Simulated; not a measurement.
**Magnetic state of CrSBr from several starts**

A self-consistent run ends on one state, which hangs on the start. Several orders of CrSBr are therefore started and their energies compared.

Calculated with an electronic-structure code; PBEsol with U = 3.5 eV on Cr d; plane-wave spin-polarised DFT, collinear, default PAW files, self-consistent single point.

Experimental background.

For CrSBr, orthorhombic layered van der Waals (vapor-solid grown single crystal, low temperature, field-polarised), “A three-stage magnetic phase transition revealed in ultrahigh-quality van der Waals magnet CrSBr” (2022, arxiv:2203.09582) gives, by magnetization: moment (saturation moment per Cr, field along c) 2.75 μB [field-polarised saturation moment at low temperature, not the zero-field ordered local …].

## 1. The structure

Symmetry: Pmmn, No. 59, orthorhombic system. The conventional cell has a = 3.540 Å, b = 4.755 Å, c = 8.394 Å, α = 90.00°, β = 90.00°, γ = 90.00°. Nearest to Cr lie 4 S at 2.39 to 2.42 Å and 2 Br at 2.51 Å. S has 4 Cr at 2.39 to 2.42 Å nearest. Nearest to Br lie 2 Cr at 2.51 Å. Farther neighbours and most contacts between anions are not listed.

## 2. Order 1, typed as ferro ++

The density is converged from the given moments; the state reached depends on that start.

All moments start parallel, the simplest order.

Contents of input.yaml:

```yaml
crystal:
  lattice:
    - [3.54045614, 0.0, 0.0]
    - [0.0, 4.75547185, 0.0]
    - [0.0, 0.0, 8.39404235]
  atoms:
    - { symbol: Cr, position: [0.5, 0.0, 0.8787434], spin: 3.0 }
    - { symbol: Cr, position: [0.0, 0.5, 0.1212566], spin: 3.0 }
    - { symbol: S, position: [0.5, 0.5, 0.92950143] }
    - { symbol: S, position: [0.0, 0.0, 0.07049857] }
    - { symbol: Br, position: [0.0, 0.0, 0.66595786] }
    - { symbol: Br, position: [0.5, 0.5, 0.33404214] }
magnetization:
  spin_polarized: true
kpoints:
  mp_grid: { grid: [10, 8, 4] }
hamiltonian:
  xc: pbesol
  hubbard:
    sites: [{ species: Cr, l: d, u_eff: 3.5 }]
    projectors: ortho-atomic
scf:
  occupations: { method: fermi_dirac, width: 0.05 }
checkpoint:
  write: ground.run
  compress: false
  write_wavefunctions: false
  write_every: 100000
```

Launch:

```sh
$ dft run input.yaml --threads 4 --pin off --max-ram 8192MiB --backend cpu --events-out ev --progress --plain --runs-dir out
```

Numbers of over 12 decimals in the logs are rounded to 6 here.

The program printed:

```text
Engine: dft, aarch64-unknown-linux-gnu
Pseudopotentials: kind: paw
Pseudopotential: Cr, paw, valence charge 14, recommended cutoff 420 eV (normal), Cr.paw
Pseudopotential: S, paw, valence charge 6, recommended cutoff 420 eV (normal), S.paw
Pseudopotential: Br, paw, valence charge 7, recommended cutoff 420 eV (normal), Br.paw
Functional definition: PBEsol
  exchange = pbesol_x
  correlation = pbesol_c
Crystal: 6 atoms, lattice volume = 141.327 Å³
Basis set: ecut = 420 eV, 2721 PW (Γ)
Bands: 36, of which v1, the nominal top of the filled ones, is band 27 counted from 1 (26 counted from 0)
Symmetry: 8 space group operations
Space group: Pmmn (ITA 59), of the structure as read, at distance tolerance 5.2e-5 Å
Magnetic group: BNS 59.405 (UNI 503), of the structure as read, at distance tolerance 5.2e-5 Å
k-points: 90 of 320
Non-local potential: Cr, projectors of the file, l = 0: 3, l = 1: 2, l = 2: 3, l = 3: 1
Non-local potential: S, projectors of the file, l = 0: 2, l = 1: 2, l = 2: 2
Non-local potential: Br, projectors of the file, l = 0: 2, l = 1: 2, l = 2: 2
PAW form: soft (Blöchl's): semilocal exchange-correlation on the pseudo side does not see the compensation charge
PAW frozen core: Cr, regenerated for the run's functional, and the local potential with it (the file was generated under x = pbe(κ = 0.804, μ = 0.219515), c = pbe(β = 0.066725))
PAW frozen core: S, regenerated for the run's functional, and the local potential with it (the file was generated under x = pbe(κ = 0.804, μ = 0.219515), c = pbe(β = 0.066725))
PAW frozen core: Br, regenerated for the run's functional, and the local potential with it (the file was generated under x = pbe(κ = 0.804, μ = 0.219515), c = pbe(β = 0.066725))
PAW one-centre angular grid: Cr, 590 points (default); XC on 64 Gauss nodes
PAW one-centre angular grid: S, 110 points (default); XC on 64 Gauss nodes
PAW one-centre angular grid: Br, 110 points (default); XC on 64 Gauss nodes
Initial density: superposition of atomic densities (chi_scale 0.1, normalization cell, long waves kept (reshape's long-wave potential 0.92 eV rms))
Starting moments: Σ|m| = 6 μB on 2 of 6 sites
Initial wavefunctions: pseudopotential atomic-orbital guess
Functional: x = pbesol(κ = 0.804, μ = 0.123457), c = pbesol(β = 0.046)
SCF iter   1: F=—  HF=-13947.148426 eV  |F-HF|=—  |Δ(HF+E_count)|=         —  Δρ=6.89e-2 (↑6.89e-2 ↓3.68e-2)  dr2=7.74e1  dr2_m=7.50e-1  M=6.014 μB ∫|m|=8.610 μB  β_m=1.00  ethr=3.10e-3  ⟨swp⟩=9.8  Hψ=33214  notcnv=0
preconditioner: auto → Kerker (q_TF=auto, 2.324 Å⁻¹)  [metal: Δε(μ)=0.032 eV  Ē_g=8.177 eV  σ=0.050 eV  W_gap=0.16  n_scr=30 (ndim 8)  ℏωp=19.3 eV  f_vac=0.092  D(μ)=1.82/eV (n_scr^D=10)]
spin=Collinear: Kerker preconditioning applied to the charge; magnetization (m = ρ↑ − ρ↓) channel mixes plain (no charge-response kernel on spin).
SCF iter   2: F=—  HF=-13943.465303 eV  |F-HF|=—  |Δ(HF+E_count)|=    3.68e0  Δρ=3.01e-2 (↑3.01e-2 ↓2.31e-2)  dr2=1.89e1  dr2_m=1.37e-1  M=6.000 μB ∫|m|=8.292 μB  β_m=1.00  ethr=3.10e-3  ⟨swp⟩=3.1  Hψ=14614  notcnv=0  defer=185
SCF iter   3: F=—  HF=-13942.294005 eV  |F-HF|=—  |Δ(HF+E_count)|=    1.17e0  Δρ=1.51e-2 (↑1.29e-2 ↓1.51e-2)  dr2=8.61e0  dr2_m=2.91e-2  M=6.000 μB ∫|m|=8.316 μB  β_m=1.00  ethr=3.10e-3  ⟨swp⟩=3.3  Hψ=13633  notcnv=0  defer=187
SCF iter   4: F=—  HF=-13941.439154 eV  |F-HF|=—  |Δ(HF+E_count)|=   8.55e-1  Δρ=1.30e-2 (↑1.30e-2 ↓7.93e-3)  dr2=2.12e0  dr2_m=3.15e-2  M=6.000 μB ∫|m|=8.248 μB  β_m=1.00  ethr=3.10e-3  ⟨swp⟩=2.8  Hψ=11229  notcnv=0  defer=218
SCF iter   5: F=—  HF=-13941.267005 eV  |F-HF|=—  |Δ(HF+E_count)|=   1.72e-1  Δρ=2.17e-2 (↑2.17e-2 ↓6.82e-3)  dr2=1.16e0  dr2_m=9.41e-2  M=6.000 μB ∫|m|=7.796 μB  β_m=0.30  ethr=3.10e-3  ⟨swp⟩=3.6  Hψ=13407  notcnv=0  defer=260
SCF iter   6: F=—  HF=-13941.188606 eV  |F-HF|=—  |Δ(HF+E_count)|=   7.84e-2  Δρ=7.10e-3 (↑7.10e-3 ↓4.87e-3)  dr2=2.30e-1  dr2_m=1.11e-2  M=6.000 μB ∫|m|=7.909 μB  β_m=1.00  ethr=2.15e-3  ⟨swp⟩=2.6  Hψ=10825  notcnv=0  defer=260
SCF iter   7: F=—  HF=-13941.278166 eV  |F-HF|=—  |Δ(HF+E_count)|=   8.96e-2  Δρ=5.68e-3 (↑5.68e-3 ↓2.71e-3)  dr2=1.90e-1  dr2_m=4.29e-3  M=6.000 μB ∫|m|=7.954 μB  β_m=1.00  ethr=4.25e-4  ⟨swp⟩=3.0  Hψ=12394  notcnv=0  defer=271
SCF iter   8: F=—  HF=-13941.290919 eV  |F-HF|=—  |Δ(HF+E_count)|=   1.28e-2  Δρ=2.02e-3 (↑1.85e-3 ↓2.02e-3)  dr2=3.16e-2  dr2_m=1.68e-3  M=6.000 μB ∫|m|=7.854 μB  β_m=0.30  ethr=3.53e-4  ⟨swp⟩=2.0  Hψ=8507  notcnv=0  defer=271
SCF iter   9: F=—  HF=-13941.319938 eV  |F-HF|=—  |Δ(HF+E_count)|=   2.90e-2  Δρ=1.91e-3 (↑1.91e-3 ↓1.24e-3)  dr2=6.50e-3  dr2_m=2.53e-3  M=6.000 μB ∫|m|=7.806 μB  β_m=0.30  ethr=5.85e-5  ⟨swp⟩=2.1  Hψ=10226  notcnv=0  defer=271
SCF iter  10: F=—  HF=-13941.334324 eV  |F-HF|=—  |Δ(HF+E_count)|=   1.44e-2  Δρ=2.50e-3 (↑2.50e-3 ↓8.25e-4)  dr2=7.73e-3  dr2_m=3.18e-3  M=6.000 μB ∫|m|=7.763 μB  β_m=0.30  ethr=1.20e-5  ⟨swp⟩=1.4  Hψ=7154  notcnv=0  defer=271
[...]
SCF iter  13: F=—  HF=-13941.351431 eV  |F-HF|=—  |Δ(HF+E_count)|=   3.24e-3  Δρ=1.21e-3 (↑1.21e-3 ↓8.41e-4)  dr2=2.82e-4  dr2_m=1.36e-3  M=6.000 μB ∫|m|=7.696 μB  β_m=0.30  ethr=7.41e-7  ⟨swp⟩=2.2  Hψ=10320  notcnv=0  defer=270
SCF iter  14: F=—  HF=-13941.353582 eV  |F-HF|=—  |Δ(HF+E_count)|=   2.15e-3  Δρ=8.61e-4 (↑8.61e-4 ↓8.57e-4)  dr2=9.30e-6  dr2_m=9.51e-4  M=6.000 μB ∫|m|=7.680 μB  β_m=0.30  ethr=5.22e-7  ⟨swp⟩=2.0  Hψ=9799  notcnv=0  defer=270
SCF iter  15: F=—  HF=-13941.355013 eV  |F-HF|=—  |Δ(HF+E_count)|=   1.43e-3  Δρ=7.87e-4 (↑7.87e-4 ↓7.57e-4)  dr2=3.57e-6  dr2_m=7.71e-4  M=6.000 μB ∫|m|=7.664 μB  β_m=0.30  ethr=1.72e-8  ⟨swp⟩=3.0  Hψ=12789  notcnv=0  defer=270
Mixer restart at iter 15: flushing history
spin-set hold released at iteration 15 (site moments' squared step at or under half its running peak, from the soft ceiling on): the magnetisation degrees of freedom join the quasi-Newton model from the next iteration; the mixer history was flushed
SCF iter  16: F=—  HF=-13941.356018 eV  |F-HF|=—  |Δ(HF+E_count)|=   1.00e-3  Δρ=8.37e-4 (↑8.37e-4 ↓6.18e-4)  dr2=9.05e-5  dr2_m=6.85e-4  M=6.000 μB ∫|m|=7.649 μB  β_m=0.53  ethr=6.61e-9  ⟨swp⟩=3.0  Hψ=12222  notcnv=0  defer=270
SCF iter  17: F=—  HF=-13941.357978 eV  |F-HF|=—  |Δ(HF+E_count)|=   1.96e-3  Δρ=4.42e-4 (↑2.36e-4 ↓4.42e-4)  dr2=1.33e-4  dr2_m=1.18e-4  M=6.000 μB ∫|m|=7.609 μB  β_m=0.64  ethr=6.61e-9  ⟨swp⟩=4.2  Hψ=18538  notcnv=0  defer=270
SCF iter  18: F=—  HF=-13941.358394 eV  |F-HF|=—  |Δ(HF+E_count)|=   4.16e-4  Δρ=1.35e-4 (↑1.35e-4 ↓8.36e-5)  dr2=1.44e-5  dr2_m=1.35e-5  M=6.000 μB ∫|m|=7.570 μB  β_m=0.79  ethr=6.61e-9  ⟨swp⟩=3.1  Hψ=14212  notcnv=0  defer=270
SCF iter  19: F=—  HF=-13941.358413 eV  |F-HF|=—  |Δ(HF+E_count)|=   1.96e-5  Δρ=3.75e-5 (↑3.75e-5 ↓3.59e-5)  dr2=7.77e-6  dr2_m=1.42e-7  M=6.000 μB ∫|m|=7.567 μB  β_m=0.89  ethr=6.61e-9  ⟨swp⟩=2.1  Hψ=11124  notcnv=0  defer=270
SCF iter  20: F=—  HF=-13941.358413 eV  |F-HF|=—  |Δ(HF+E_count)|=   2.69e-7  Δρ=6.86e-6 (↑6.11e-6 ↓6.86e-6)  dr2=2.31e-7  dr2_m=1.31e-8  M=6.000 μB ∫|m|=7.566 μB  β_m=0.95  ethr=6.61e-9  ⟨swp⟩=2.0  Hψ=9672  notcnv=0  defer=270
SCF iter  21: F=-13941.358413 eV  HF=-13941.358413 eV  |F-HF|=7.54e-9  |Δ(HF+E_count)|=   8.69e-8  Δρ=3.81e-6 (↑3.81e-6 ↓1.60e-6)  dr2=6.23e-8  dr2_m=3.55e-9  M=6.000 μB ∫|m|=7.566 μB  ethr=1.85e-10  ⟨swp⟩=2.5  Hψ=13625  notcnv=0
SCF 1 converged in 21 iterations: F = -13941.358413 eV  dr2 = 6.23e-8
  greatest PAW one-centre occupation: 1.000 electrons in one spin orbital (limit 2), on the Cr atom at site 1 (counted from 0), in its partial waves of l = 0
SCF converged after 21 iterations
Magnetization: 6.0000 μB (30.0000 up, 24.0000 down)
Absolute magnetization: 7.5619 μB (∫|ρ↑−ρ↓|, with the PAW one-centre terms)
Spin contamination: 0.3433 ħ² per cell (⟨S²⟩ above its minimum at these occupations)
Per-site moments (μB) at R_I (Å): [(2.948805, 0.986946), (2.948805, 0.986946), (-0.229926, 0.986946), (-0.229926, 0.986946), (-0.070659, 1.037335), (-0.070659, 1.037335)]
Free energy (F): -13941.358413 eV
Harris-Foulkes:  -13941.358413 eV  (|F-HF|=7.54e-9)
Internal energy: -13941.358240 eV  (E = F + TS)
E sigma→0 (E₀):  -13941.358327 eV
Entropy (-TS):   -0.000173 eV (-0.029 meV/atom)
Fermi energy:    5.279342 eV
--- Per-component energies (eV) ---
  E_band       = -701.948107
  E_kinetic    = 1161.488793
  E_local      = -6826.775571  (includes V_loc(G=0)·N_el)
  E_nonlocal   = 365.012688
  E_hartree    = 2927.785552
  E_xc         = -989.470021
  E_vxc        = -733.409677  (∫ρ·V_xc dr)
  E_hubbard    = 3.820763  (on-site DFT+U / exact-exchange correction)
  E_vhub       = -8.782136  (the Hubbard potential's part of the band-sum identity)
  E_paw        = -7912.599064  (= ΣΔE_a)
  E_vpaw       = -515.071241  (= ΣTr[D̂ρ^β])
  E_aug_tail   = 0.000734  (compensation charges beyond the density's cutoff)
  E_ewald      = -2671.250551
  E_core_change = 0.628438  (= ΣΔE_core)
  E_smearing   = -0.000173  (= −TS)
  E_closure    = -0.000000  (closes the sum)
  Σ components = -13941.358413   (vs F -13941.358413, Δ=0.00e0)
Occupation matrices written to <dir>
```

It took 24 s on 4 threads of Arm Neoverse V2, shared host; peak memory 1 GiB; 90 s of CPU time.

The column dr2 measures how far the density is from self-consistency, as an energy; F and HF (Harris–Foulkes) agree once it is small.

Site moment by atom:

| atom | site moment (μB) |
| --- | --- |
| Cr1 | 2.95 |
| Cr2 | 2.95 |
| S3 | -0.23 |
| S4 | -0.23 |
| Br5 | -0.07 |
| Br6 | -0.07 |

The run ends ferromagnetic, with moments up to 2.95 μB.

## 3. Start 2: antiferro q=(1/2,0,0) +−+−

Wavevectors q are in fractions of the reciprocal vectors of the first cell as typed.

Now an order with opposed moments, at the same cutoff and smearing.

The shells start from the occupation matrices of the lowest run so far, in the hope that the orders share one orbital state.

This order needs a doubled cell of 12 atoms.

Contents of input.yaml:

```yaml
crystal:
  lattice:
    - [7.08091228, 0.0, 0.0]
    - [0.0, 4.75547185, 0.0]
    - [0.0, 0.0, 8.39404235]
  atoms:
    - { symbol: Cr, position: [0.25, 0.0, 0.8787434], spin: 3.0 }
    - { symbol: Cr, position: [0.75, 0.0, 0.8787434], spin: -3.0 }
    - { symbol: Cr, position: [0.0, 0.5, 0.1212566], spin: 3.0 }
    - { symbol: Cr, position: [0.5, 0.5, 0.1212566], spin: -3.0 }
    - { symbol: S, position: [0.25, 0.5, 0.92950143] }
    - { symbol: S, position: [0.75, 0.5, 0.92950143] }
    - { symbol: S, position: [0.0, 0.0, 0.07049857] }
    - { symbol: S, position: [0.5, 0.0, 0.07049857] }
    - { symbol: Br, position: [0.0, 0.0, 0.66595786] }
    - { symbol: Br, position: [0.5, 0.0, 0.66595786] }
    - { symbol: Br, position: [0.25, 0.5, 0.33404214] }
    - { symbol: Br, position: [0.75, 0.5, 0.33404214] }
magnetization:
  spin_polarized: true
kpoints:
  mp_grid: { grid: [5, 8, 4] }
hamiltonian:
  xc: pbesol
  hubbard:
    occupation_matrices:
      a0_more:
        matrix:
          - [0.8644, 0.0, 0.0, -0.2072, 0.0]
          - [0.0, 0.5448, 0.0, 0.0, 0.0]
          - [0.0, 0.0, 0.9799, 0.0, 0.0]
          - [-0.2072, 0.0, 0.0, 0.6346, 0.0]
          - [0.0, 0.0, 0.0, 0.0, 0.9869]
      a0_less:
        matrix:
          - [0.1038, 0.0, 0.0, 0.076, 0.0]
          - [0.0, 0.2525, 0.0, 0.0, 0.0]
          - [0.0, 0.0, 0.0622, 0.0, 0.0]
          - [0.076, 0.0, 0.0, 0.2008, 0.0]
          - [0.0, 0.0, 0.0, 0.0, 0.0627]
      a1_more:
        matrix:
          - [0.8644, 0.0, 0.0, -0.2072, 0.0]
          - [0.0, 0.5448, 0.0, 0.0, 0.0]
          - [0.0, 0.0, 0.9799, 0.0, 0.0]
          - [-0.2072, 0.0, 0.0, 0.6346, 0.0]
          - [0.0, 0.0, 0.0, 0.0, 0.9869]
      a1_less:
        matrix:
          - [0.1038, 0.0, 0.0, 0.076, 0.0]
          - [0.0, 0.2525, 0.0, 0.0, 0.0]
          - [0.0, 0.0, 0.0622, 0.0, 0.0]
          - [0.076, 0.0, 0.0, 0.2008, 0.0]
          - [0.0, 0.0, 0.0, 0.0, 0.0627]
    sites:
      - { site: 0, l: d, u_eff: 3.5, starting_ns: [{ spin: up, occupation_matrix: a0_more }, { spin: down, occupation_matrix: a0_less }] }
      - { site: 1, l: d, u_eff: 3.5, starting_ns: [{ spin: up, occupation_matrix: a0_less }, { spin: down, occupation_matrix: a0_more }] }
      - { site: 2, l: d, u_eff: 3.5, starting_ns: [{ spin: up, occupation_matrix: a1_more }, { spin: down, occupation_matrix: a1_less }] }
      - { site: 3, l: d, u_eff: 3.5, starting_ns: [{ spin: up, occupation_matrix: a1_less }, { spin: down, occupation_matrix: a1_more }] }
    projectors: ortho-atomic
scf:
  occupations: { method: fermi_dirac, width: 0.05 }
  lower_state_search: "off"
checkpoint:
  write: ground.run
  compress: false
  write_wavefunctions: false
  write_every: 100000
```

The program printed:

```text
[...]
Crystal: 12 atoms, lattice volume = 282.653 Å³
Basis set: ecut = 420 eV, 5481 PW (Γ)
Bands: 72, of which v1, the nominal top of the filled ones, is band 54 counted from 1 (53 counted from 0)
Symmetry: 4 space group operations
[...]
k-points: 55 of 160
[...]
Starting moments: Σ|m| = 12 μB on 4 of 12 sites
Starting magnetic order: antiferromagnet; a translation exchanges its spin sublattices: spin-degenerate at every k-point
[...]
SCF iter   1: F=—  HF=-27893.323102 eV  |F-HF|=—  |Δ(HF+E_count)|=         —  Δρ=4.59e-2 (↑4.59e-2 ↓4.59e-2)  dr2=1.17e2  dr2_m=9.42e-1  M=0.000 μB ∫|m|=15.089 μB  β_m=1.00  ethr=3.10e-3  ⟨swp⟩=8.7  Hψ=19186  notcnv=0  defer=96
[...]
SCF iter  13: F=—  HF=-27882.457367 eV  |F-HF|=—  |Δ(HF+E_count)|=   1.00e-3  Δρ=3.51e-4 (↑3.51e-4 ↓3.51e-4)  dr2=1.78e-5  dr2_m=3.13e-4  M=0.000 μB ∫|m|=14.474 μB  β_m=0.30  ethr=6.94e-8  ⟨swp⟩=2.2  Hψ=5516  notcnv=0  defer=668
[...]
spin-set hold released at iteration 13 (site moments contracting): the magnetisation degrees of freedom join the quasi-Newton model from the next iteration; the mixer history was flushed
SCF iter  14: F=—  HF=-27882.457923 eV  |F-HF|=—  |Δ(HF+E_count)|=   5.56e-4  Δρ=3.20e-4 (↑3.20e-4 ↓3.20e-4)  dr2=2.28e-5  dr2_m=2.61e-4  M=0.000 μB ∫|m|=14.463 μB  β_m=0.50  ethr=1.65e-8  ⟨swp⟩=2.1  Hψ=5822  notcnv=0  defer=668
[...]
SCF iter  19: F=-27882.459031 eV  HF=-27882.459031 eV  |F-HF|=1.45e-8  |Δ(HF+E_count)|=   1.02e-7  Δρ=1.06e-6 (↑1.06e-6 ↓1.06e-6)  dr2=3.31e-8  dr2_m=9.52e-10  M=0.000 μB ∫|m|=14.397 μB  ethr=9.26e-11  ⟨swp⟩=2.0  Hψ=9682  notcnv=0
SCF 1 converged in 19 iterations: F = -27882.459031 eV  dr2 = 3.31e-8
[...]
SCF converged after 19 iterations
Magnetization: 0.0000 μB (54.0000 up, 54.0000 down)
Absolute magnetization: 14.3828 μB (∫|ρ↑−ρ↓|, with the PAW one-centre terms)
[...]
Per-site moments (μB) at R_I (Å): [(2.887816, 0.986946), (-2.887816, 0.986946), (2.887816, 0.986946), (-2.887816, 0.986946), (-0.088013, 0.986946), (0.088013, 0.986946), (-0.088013, 0.986946), (0.088013, 0.986946), (-0.000716638, 1.037335), (0.000716638, 1.037335), (-0.000716638, 1.037335), (0.000716638, 1.037335)]
Free energy (F): -27882.459031 eV
[...]
Internal energy: -27882.458947 eV  (E = F + TS)
E sigma→0 (E₀):  -27882.458989 eV
Entropy (-TS):   -0.000084 eV (-0.007 meV/atom)
Fermi energy:    5.245491 eV
[...]
--- Specified on-site occupations, and those of the state reported ---
  electrons in the specified blocks: 18.7704 specified, 18.7483 found
  site 0 (l=d) ↑: largest change of an orbital's occupation 0.0250; electrons 4.0106 specified, 3.9774 found; spectral distance 0.0282
[...]
site 1 (l=d) ↓: largest change of an orbital's occupation 0.0250; electrons 4.0106 specified, 3.9774 found; spectral distance 0.0282
[...]
Occupation matrices written to <dir>
```

The job ended after 33 s (4 threads; peak memory 2 GiB; 2.2 min of CPU time).

Site moment by atom:

| atom | site moment (μB) |
| --- | --- |
| Cr1 | 2.89 |
| Cr2 | -2.89 |
| Cr3 | 2.89 |
| Cr4 | -2.89 |
| S5 | -0.09 |
| S6 | 0.09 |
| S7 | -0.09 |
| S8 | 0.09 |
| Br9 | 0.00 |
| Br10 | 0.00 |
| Br11 | 0.00 |
| Br12 | 0.00 |

The run ends antiferromagnetic, with moments up to 2.89 μB, 21.5 meV an atom above the first run in free energy.

## 4. Run 3 (antiferro +−)

A self-consistent run from these starting moments shows which magnetic state they lead to.

To compare like with like, the orbital state of the lowest run so far is carried over.

Contents of input.yaml:

```yaml
crystal:
  lattice:
    - [3.54045614, 0.0, 0.0]
    - [0.0, 4.75547185, 0.0]
    - [0.0, 0.0, 8.39404235]
  atoms:
    - { symbol: Cr, position: [0.5, 0.0, 0.8787434], spin: 3.0 }
    - { symbol: Cr, position: [0.0, 0.5, 0.1212566], spin: -3.0 }
    - { symbol: S, position: [0.5, 0.5, 0.92950143] }
    - { symbol: S, position: [0.0, 0.0, 0.07049857] }
    - { symbol: Br, position: [0.0, 0.0, 0.66595786] }
    - { symbol: Br, position: [0.5, 0.5, 0.33404214] }
magnetization:
  spin_polarized: true
kpoints:
  mp_grid: { grid: [10, 8, 4] }
hamiltonian:
  xc: pbesol
  hubbard:
    occupation_matrices:
      a0_more:
        matrix:
          - [0.8644, 0.0, 0.0, -0.2072, 0.0]
          - [0.0, 0.5448, 0.0, 0.0, 0.0]
          - [0.0, 0.0, 0.9799, 0.0, 0.0]
          - [-0.2072, 0.0, 0.0, 0.6346, 0.0]
          - [0.0, 0.0, 0.0, 0.0, 0.9869]
      a0_less:
        matrix:
          - [0.1038, 0.0, 0.0, 0.076, 0.0]
          - [0.0, 0.2525, 0.0, 0.0, 0.0]
          - [0.0, 0.0, 0.0622, 0.0, 0.0]
          - [0.076, 0.0, 0.0, 0.2008, 0.0]
          - [0.0, 0.0, 0.0, 0.0, 0.0627]
      a1_more:
        matrix:
          - [0.8644, 0.0, 0.0, -0.2072, 0.0]
          - [0.0, 0.5448, 0.0, 0.0, 0.0]
          - [0.0, 0.0, 0.9799, 0.0, 0.0]
          - [-0.2072, 0.0, 0.0, 0.6346, 0.0]
          - [0.0, 0.0, 0.0, 0.0, 0.9869]
      a1_less:
        matrix:
          - [0.1038, 0.0, 0.0, 0.076, 0.0]
          - [0.0, 0.2525, 0.0, 0.0, 0.0]
          - [0.0, 0.0, 0.0622, 0.0, 0.0]
          - [0.076, 0.0, 0.0, 0.2008, 0.0]
          - [0.0, 0.0, 0.0, 0.0, 0.0627]
    sites:
      - { site: 0, l: d, u_eff: 3.5, starting_ns: [{ spin: up, occupation_matrix: a0_more }, { spin: down, occupation_matrix: a0_less }] }
      - { site: 1, l: d, u_eff: 3.5, starting_ns: [{ spin: up, occupation_matrix: a1_less }, { spin: down, occupation_matrix: a1_more }] }
    projectors: ortho-atomic
scf:
  occupations: { method: fermi_dirac, width: 0.05 }
  lower_state_search: "off"
checkpoint:
  write: ground.run
  compress: false
  write_wavefunctions: false
  write_every: 100000
```

The program printed:

```text
[...]
Crystal: 6 atoms, lattice volume = 141.327 Å³
Basis set: ecut = 420 eV, 2721 PW (Γ)
Bands: 36, of which v1, the nominal top of the filled ones, is band 27 counted from 1 (26 counted from 0)
Symmetry: 4 space group operations
[...]
k-points: 90 of 320 (time reversal used)
[...]
Starting moments: Σ|m| = 6 μB on 2 of 6 sites
[...]
Free energy (F): -13941.227045 eV
[...]
Internal energy: -13941.226974 eV  (E = F + TS)
E sigma→0 (E₀):  -13941.227010 eV
Entropy (-TS):   -0.000070 eV (-0.012 meV/atom)
Fermi energy:    5.264529 eV
[...]
--- Specified on-site occupations, and those of the state reported ---
  electrons in the specified blocks: 9.3852 specified, 9.3716 found
[...]
Occupation matrices written to <dir>
[key lines of the parts left out:]
SCF converged after 21 iterations
Magnetization: -0.0000 μB (27.0000 up, 27.0000 down)
```

Wall time 40 s (4 threads); peak memory 1 GiB.

Site moment by atom:

| atom | site moment (μB) |
| --- | --- |
| Cr1 | 2.90 |
| Cr2 | -2.90 |
| S3 | 0.04 |
| S4 | -0.04 |
| Br5 | -0.06 |
| Br6 | 0.06 |

The run ends antiferromagnetic, with moments up to 2.90 μB, 21.9 meV an atom above the first run in free energy.

(Continued in part 2 of 2.)

[Logs and program files are shortened in this print: banners, set-up blocks, solver, clock and traceback lines can be left out without a mark of their own.]

[Logs are printed without paths, hosts, clocks, repeated set-up lines and the standing remarks that a program may print on its own settings, such as how far it seeks lower states.]

[Hosts, paths, dates, database ids (printed as entryN), source tags and the programs' standing remarks are cut or masked in the printed files.]

[Where a cell is said to come from a database of computed structures, the database is the Materials Project.]
